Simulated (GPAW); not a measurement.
# CdSe (Cadmoselite): optical spectrum from first principles

Aim: the dielectric function of CdSe (Cadmoselite), and the optical constants that follow from it. The cell comes from an older database entry, whose edges can differ from later determinations, mostly by under a per cent.

Calculated with GPAW 26.7.0; DFT, PBE, plane-wave PAW (GPAW data sets), scalar-relativistic, RPA, optical limit.

The database entry behind the starting cell differs from later determinations by our own check (inner coordinate of an old entry), so it need not match the best structure at ambient conditions.

## 1. The structure

Symmetry: P6_3mc, No. 186, hexagonal system. The conventional cell has a = 4.300 Å, b = 4.300 Å, c = 7.020 Å, α = 90.00°, β = 90.00°, γ = 120.00°. Nearest to Cd lie 4 Se at 2.61 to 2.70 Å. Nearest to Se lie 4 Cd at 2.61 to 2.70 Å. Farther neighbours and most contacts between anions are not listed.

As a file:

```xyz
4
Lattice="4.3000 0.0000 0.0000 -2.1500 3.7239 0.0000 0.0000 0.0000 7.0200" Properties=species:S:1:pos:R:3 pbc="T T T"
Cd    2.1500    1.2413    3.5100
Cd    0.0000    2.4826    0.0000
Se    2.1500    1.2413    6.2127
Se    0.0000    2.4826    2.7027
```

## 2. Dielectric function, RPA

Local fields let the induced charge screen the field inside the cell, which as a rule lowers ε, most along directions where the density is uneven.

df.py reads:

```python
from gpaw.response.df import DielectricFunction

df = DielectricFunction('full.gpw', frequencies={'type': 'nonlinear', 'domega0': 0.03, 'omega2': 8},
                        ecut=50,
                        eta=0.15,
                        nbands=68,
                        txt='df.txt')
for direction in ['x', 'z']:
    df.get_dielectric_function(xc='RPA', direction=direction, filename=f'df_{direction}.csv')
```

On the command line:

```sh
OMP_NUM_THREADS=1 python df.py
```

Numbers of over 12 decimals in the logs are rounded to 6 here.

The log of the run:

```text
Using integrator: PointIntegrator
NonLinearFrequencyDescriptor(from 0.000 to 45.181 eV, 452 points)
Nonperiodic BCs:  [False False False]
Using integrator: PointIntegrator
NonLinearFrequencyDescriptor(from 0.000 to 45.181 eV, 452 points)
Nonperiodic BCs:  [False False False]

Calculating chi0 body with:
    Ground state adapter containing:
    Number of spins: 1
    Number of kpoints: 324
    Number of irreducible kpoints: 43
    Number of completely occupied states: 18
    Number of partially occupied states: 18

    Linear response parametrization:
    q_c: [0.0, 0.0, 0.0]
    Number of frequency points: 452
    Planewave cutoff: 50.0
    Number of bands: 68
    Number of planewaves: 99
    Broadening (eta): 0.15

Integrating chi0 body.

Symmetries of q_c:
    Direct symmetries (Uq -> q): 6
    Indirect symmetries (TUq -> q): 6
In total 12 allowed symmetries.

43 groups of equivalent kpoints. 86.728395% reduction.

Integral kind: spectral function

Calculating chi0 optical extensions with:
    Ground state adapter containing:
    Number of spins: 1
    Number of kpoints: 324
    Number of irreducible kpoints: 43
    Number of completely occupied states: 18
    Number of partially occupied states: 18

    Linear response parametrization:
    Number of frequency points: 452
    Planewave cutoff: 50.0
    Number of bands: 68
    Number of planewaves: 99
    Broadening (eta): 0.15
Integrating chi0 head and wings.

Symmetries of q_c:
    Direct symmetries (Uq -> q): 6
    Indirect symmetries (TUq -> q): 6
In total 12 allowed symmetries.

43 groups of equivalent kpoints. 86.728395% reduction.

Integral kind: spectral function wings
```

Wall time 31 s (1 thread of Intel Xeon Platinum 8375C at 2.90GHz (Ice Lake), shared host); peak memory 0.46 GiB.

Read-outs, printed or worked out from the files:

| Quantity | Value |
| --- | --- |
| electronic dielectric constant ε∞, mean over x, y and z (by symmetry where fewer were run) | 8.547 |

Some rows of df_x.csv (energy; Re and Im without local fields; Re and Im with them):

```text
0.000000, 9.270561, 0.000000, 8.489456, 0.000000
0.429336, 10.095457, 1.198154, 9.306609, 1.189987
0.878195, 5.662917, 2.178355, 4.841902, 2.177323
1.347938, 7.858269, 0.924946, 6.980627, 0.891642
1.840057, 7.019398, 2.263857, 6.103092, 2.199098
2.356191, 8.952178, 3.014843, 7.888466, 2.788878
2.898142, 7.313888, 3.460066, 6.186206, 3.209135
3.467895, 8.559975, 5.563636, 7.278124, 4.848470
4.067647, 6.536513, 5.881943, 5.256995, 5.120502
4.699832, 2.982798, 7.692743, 2.331811, 6.752174
5.367152, 3.395121, 4.690869, 2.036823, 3.737731
6.072622, 2.800508, 8.683198, 2.442291, 5.764264
6.819608, -0.327907, 6.801298, 0.413598, 4.836724
7.611886, -2.230811, 5.459381, -0.282631, 4.725760
8.453705, -2.041084, 2.729424, -1.367231, 2.833385
9.349861, -1.606314, 2.043938, -1.010137, 2.248591
10.305790, -0.824898, 1.495534, -0.502351, 1.436892
11.327680, -0.804969, 1.313432, -0.302535, 1.408792
12.422601, -0.265778, 0.769420, -0.186409, 0.830821
13.598673, 0.004594, 0.809760, 0.178398, 0.759003
```

The Im ε has structure finer than the step of the table below, so its rows give means over 0.5 eV, whole bins alone (the curve runs from 0 to 14.0 eV). Peaks (eV: height): E ∥ x 0.68: 4.95, 1.66: 2.61, 3.64: 6.20, 4.56: 7.67, 6.23: 6.63; E ∥ z 0.72: 5.21, 1.63: 4.58, 3.72: 8.17, 4.89: 9.85, 6.28: 7.35, 7.44: 5.37.

Sum at mesh points, not converged in k; values under the direct gap are tails of Lorentzian lines. Table of Im ε by photon energy; means over each step:

| photon energy (eV) | E ∥ x | E ∥ z |
| --- | --- | --- |
| 0.5 | 2.38 | 2.38 |
| 1.0 | 1.67 | 1.93 |
| 1.5 | 1.68 | 2.81 |
| 2.0 | 1.69 | 1.36 |
| 2.5 | 3.09 | 2.55 |
| 3.0 | 3.43 | 2.80 |
| 3.5 | 5.25 | 5.40 |
| 4.0 | 5.44 | 6.56 |
| 4.5 | 7.14 | 7.43 |
| 5.0 | 6.09 | 7.22 |
| 5.5 | 4.47 | 2.82 |
| 6.0 | 5.80 | 4.96 |
| 6.5 | 5.46 | 5.91 |
| 7.0 | 4.69 | 4.20 |
| 7.5 | 4.75 | 5.04 |
| 8.0 | 4.06 | 3.75 |
| 8.5 | 2.78 | 2.48 |
| 9.0 | 2.42 | 2.24 |
| 9.5 | 2.07 | 2.16 |
| 10.0 | 1.52 | 1.72 |
| 10.5 | 1.36 | 1.10 |
| 11.0 | 1.32 | 1.16 |
| 11.5 | 1.28 | 1.24 |
| 12.0 | 0.941 | 0.923 |
| 12.5 | 0.816 | 0.787 |
| 13.0 | 0.734 | 0.779 |
| 13.5 | 0.737 | 0.737 |

The reflectivity at normal incidence has structure finer than the step of the table below, so its rows give means over 0.25 eV, whole bins alone (the curve runs from 0 to 14.0 eV). Peaks (eV: height): E ∥ x 3.594: 28.3, 4.607: 31.8, 5.125: 31.9, 6.334: 33.1, 8.026: 38.4, 9.820: 35.2, 11.787: 28.3; E ∥ z 0.651: 28.5, 3.679: 32.6, 5.077: 45.0, 6.441: 35.0, 8.087: 39.8, 10.306: 36.5, 11.710: 26.2.

Sum at mesh points, not converged in k. Reflectivity at normal incidence against photon energy; means over each step:

| photon energy (eV) | E ∥ x (%) | E ∥ z (%) |
| --- | --- | --- |
| 0.25 | 24.6 | 24.9 |
| 0.50 | 26.7 | 27.1 |
| 0.75 | 23.1 | 24.3 |
| 1.00 | 16.8 | 17.6 |
| 1.25 | 19.4 | 20.7 |
| 1.50 | 22.2 | 24.6 |
| 1.75 | 20.7 | 18.5 |
| 2.00 | 19.5 | 17.2 |
| 2.25 | 22.9 | 21.0 |
| 2.50 | 23.7 | 23.3 |
| 2.75 | 23.2 | 21.4 |
| 3.00 | 22.6 | 22.8 |
| 3.25 | 25.3 | 25.4 |
| 3.50 | 27.0 | 28.4 |
| 3.75 | 26.8 | 31.6 |
| 4.00 | 25.2 | 27.9 |
| 4.25 | 27.6 | 28.1 |
| 4.50 | 31.2 | 30.8 |
| 4.75 | 29.5 | 34.8 |
| 5.00 | 29.9 | 43.3 |
| 5.25 | 25.5 | 30.8 |
| 5.50 | 21.6 | 14.4 |
| 5.75 | 25.1 | 18.2 |
| 6.00 | 26.7 | 22.5 |
| 6.25 | 31.4 | 31.5 |
| 6.50 | 30.4 | 34.0 |
| 6.75 | 28.9 | 29.4 |
| 7.00 | 29.0 | 26.5 |
| 7.25 | 28.1 | 25.4 |
| 7.50 | 30.7 | 32.0 |
| 7.75 | 33.6 | 36.5 |
| 8.00 | 37.9 | 39.1 |
| 8.25 | 37.1 | 38.0 |
| 8.50 | 36.5 | 34.0 |
| 8.75 | 32.4 | 30.1 |
| 9.00 | 31.1 | 30.5 |
| 9.25 | 32.2 | 27.8 |
| 9.50 | 33.8 | 27.9 |
| 9.75 | 34.8 | 32.1 |
| 10.00 | 31.8 | 33.2 |
| 10.25 | 28.3 | 35.6 |
| 10.50 | 27.2 | 32.7 |
| 10.75 | 24.4 | 23.4 |
| 11.00 | 22.0 | 19.1 |
| 11.25 | 22.4 | 19.5 |
| 11.50 | 25.9 | 21.7 |
| 11.75 | 27.9 | 25.4 |
| 12.00 | 25.1 | 21.5 |
| 12.25 | 22.6 | 20.3 |
| 12.50 | 21.8 | 17.9 |
| 12.75 | 18.7 | 14.4 |
| 13.00 | 16.9 | 13.6 |
| 13.25 | 14.3 | 12.7 |
| 13.50 | 12.4 | 9.72 |
| 13.75 | 12.2 | 8.80 |

Sum at mesh points, not converged in k; values under the direct gap are tails of Lorentzian lines. Im ε, E ∥ x against photon energy; read off at these points:

| photon energy (eV) | without local fields | with local fields |
| --- | --- | --- |
| 0.000 | 0 | 0 |
| 0.250 | 0.428 | 0.424 |
| 0.500 | 1.89 | 1.88 |
| 0.683 | 4.95 | 4.95 |
| 0.750 | 4.47 | 4.48 |
| 1.000 | 1.19 | 1.18 |
| 1.250 | 0.794 | 0.770 |
| 1.500 | 1.67 | 1.61 |
| 1.750 | 2.46 | 2.39 |
| 2.000 | 1.47 | 1.40 |
| 2.250 | 1.97 | 1.82 |
| 2.500 | 3.48 | 3.25 |
| 2.750 | 3.93 | 3.66 |
| 3.000 | 3.15 | 2.85 |
| 3.250 | 4.87 | 4.34 |
| 3.500 | 5.96 | 5.19 |
| 3.636 | 7.02 | 6.20 |
| 3.750 | 6.54 | 5.83 |
| 4.000 | 5.97 | 5.28 |
| 4.250 | 7.23 | 6.02 |
| 4.500 | 8.92 | 7.62 |
| 4.562 | 8.88 | 7.67 |
| 4.750 | 7.32 | 6.38 |
| 5.000 | 7.81 | 6.63 |
| 5.250 | 5.12 | 4.42 |
| 5.500 | 5.93 | 4.44 |
| 5.750 | 7.47 | 5.34 |
| 6.000 | 8.12 | 5.49 |
| 6.177 | 9.39 | 6.47 |
| 6.250 | 9.13 | 6.61 |
| 6.500 | 6.79 | 5.08 |
| 6.750 | 6.80 | 4.90 |
| 7.000 | 6.51 | 4.76 |
| 7.250 | 6.33 | 4.50 |
| 7.500 | 5.82 | 4.80 |
| 7.750 | 5.10 | 4.77 |
| 8.000 | 3.77 | 4.07 |
| 8.250 | 3.19 | 3.28 |
| 8.500 | 2.63 | 2.70 |
| 8.750 | 2.62 | 2.50 |
| 9.000 | 2.48 | 2.35 |
| 9.250 | 2.29 | 2.42 |
| 9.500 | 1.89 | 2.04 |
| 9.750 | 1.64 | 1.76 |
| 10.000 | 1.48 | 1.47 |
| 10.250 | 1.50 | 1.44 |
| 10.500 | 1.42 | 1.35 |
| 10.750 | 1.38 | 1.28 |
| 11.000 | 1.41 | 1.30 |
| 11.250 | 1.40 | 1.41 |
| 11.500 | 1.11 | 1.31 |
| 11.750 | 0.884 | 1.07 |
| 12.000 | 0.823 | 0.916 |
| 12.250 | 0.831 | 0.911 |
| 12.500 | 0.765 | 0.787 |
| 12.750 | 0.815 | 0.759 |
| 13.000 | 0.806 | 0.746 |
| 13.250 | 0.774 | 0.688 |
| 13.500 | 0.819 | 0.754 |
| 13.750 | 0.830 | 0.761 |

The loss function −Im 1/ε at q → 0 has structure finer than the step of the table below, so its rows give means over 0.5 eV, whole bins alone (the curve runs from 0 to 14.0 eV). Peaks (eV: height): E ∥ x 13.17: 1.42; E ∥ z 5.32: 0.397, 10.74: 0.958, 12.50: 1.36.

Sum at mesh points, not converged in k; values under the direct gap are tails of Lorentzian lines. Loss function −Im 1/ε at q → 0 against energy loss; means over each step:

| energy loss (eV) | E ∥ x | E ∥ z |
| --- | --- | --- |
| 0.5 | 0.0285 | 0.0261 |
| 1.0 | 0.0487 | 0.0505 |
| 1.5 | 0.0313 | 0.0520 |
| 2.0 | 0.0373 | 0.0434 |
| 2.5 | 0.0491 | 0.0451 |
| 3.0 | 0.0585 | 0.0463 |
| 3.5 | 0.0717 | 0.0549 |
| 4.0 | 0.0935 | 0.0975 |
| 4.5 | 0.105 | 0.0985 |
| 5.0 | 0.151 | 0.145 |
| 5.5 | 0.174 | 0.268 |
| 6.0 | 0.149 | 0.137 |
| 6.5 | 0.184 | 0.173 |
| 7.0 | 0.213 | 0.235 |
| 7.5 | 0.210 | 0.194 |
| 8.0 | 0.224 | 0.231 |
| 8.5 | 0.306 | 0.346 |
| 9.0 | 0.370 | 0.406 |
| 9.5 | 0.397 | 0.427 |
| 10.0 | 0.540 | 0.465 |
| 10.5 | 0.664 | 0.729 |
| 11.0 | 0.736 | 0.859 |
| 11.5 | 0.715 | 0.781 |
| 12.0 | 0.979 | 1.05 |
| 12.5 | 1.20 | 1.26 |
| 13.0 | 1.36 | 1.25 |
| 13.5 | 1.29 | 1.18 |

From ε follow the optical constants at some laser and lamp lines:

| wavelength (nm) | n x | k x | R (%) x | 1/α x | n z | k z | R (%) z | 1/α z |
| --- | --- | --- | --- | --- | --- | --- | --- | --- |
| 1550 | 2.35 | 0.745 | 20.2 | 166 nm | 2.43 | 0.809 | 21.7 | 153 nm |
| 633 | 2.49 | 0.314 | 18.9 | 160 nm | 2.34 | 0.247 | 16.6 | 204 nm |
| 532 | 2.85 | 0.445 | 24.1 | 95 nm | 2.76 | 0.292 | 22.4 | 145 nm |
| 450 | 2.67 | 0.685 | 23.4 | 52 nm | 2.60 | 0.529 | 21.5 | 68 nm |
| 405 | 2.74 | 0.552 | 23.3 | 58 nm | 2.83 | 0.465 | 23.9 | 69 nm |
| 248 | 2.17 | 1.523 | 29.9 | 13 nm | 1.81 | 2.241 | 44.0 | 8.8 nm |
| 193 | 1.68 | 1.641 | 31.9 | 9.4 nm | 1.81 | 1.798 | 35.0 | 8.5 nm |

Below the direct gap, k and the depth come from the tails of the Lorentzian lines, not from transitions.

Rows near the edge hang on the gap, which this functional as a rule makes too small, and phonon-assisted absorption is left out.

## 3. Outcome

```yaml
electronic_dielectric_constant_eps_infinity_mean_over_x_y_and_z_by_symmetry_where_fewer_were_run_rpa: 8.55
```

In words: At this level (PBE, RPA) CdSe has a mean ε∞ = 8.55 and n = 2.35 at 1550 nm (E ∥ x). Local fields change the static value along x from 9.27 to 8.49 (-8 %). The static values by axis are 8.49 (x), 8.66 (z). Excitons and phonon-assisted transitions are missing; PBE gaps are as a rule too small, which pulls the onset down and ε∞ up. In this version of GPAW the matrix elements of the optical limit are incomplete, which can lower ε − 1 by up to a tenth where first-row anions or d states rule, and shift it by more in d metals. The sum runs over mesh points 0.22 Å⁻¹ apart with no interpolation, so peaks are partly noise of the mesh and static values carry its error.

[Machine, clock and banner lines and Python warnings are left out of the logs.]

[Logs are printed without paths, hosts, clocks, repeated set-up lines and the standing remarks that a program may print on its own settings, such as how far it seeks lower states.]

[Hosts, paths, dates, database ids (printed as entryN), source tags and the programs' standing remarks are cut or masked in the printed files.]
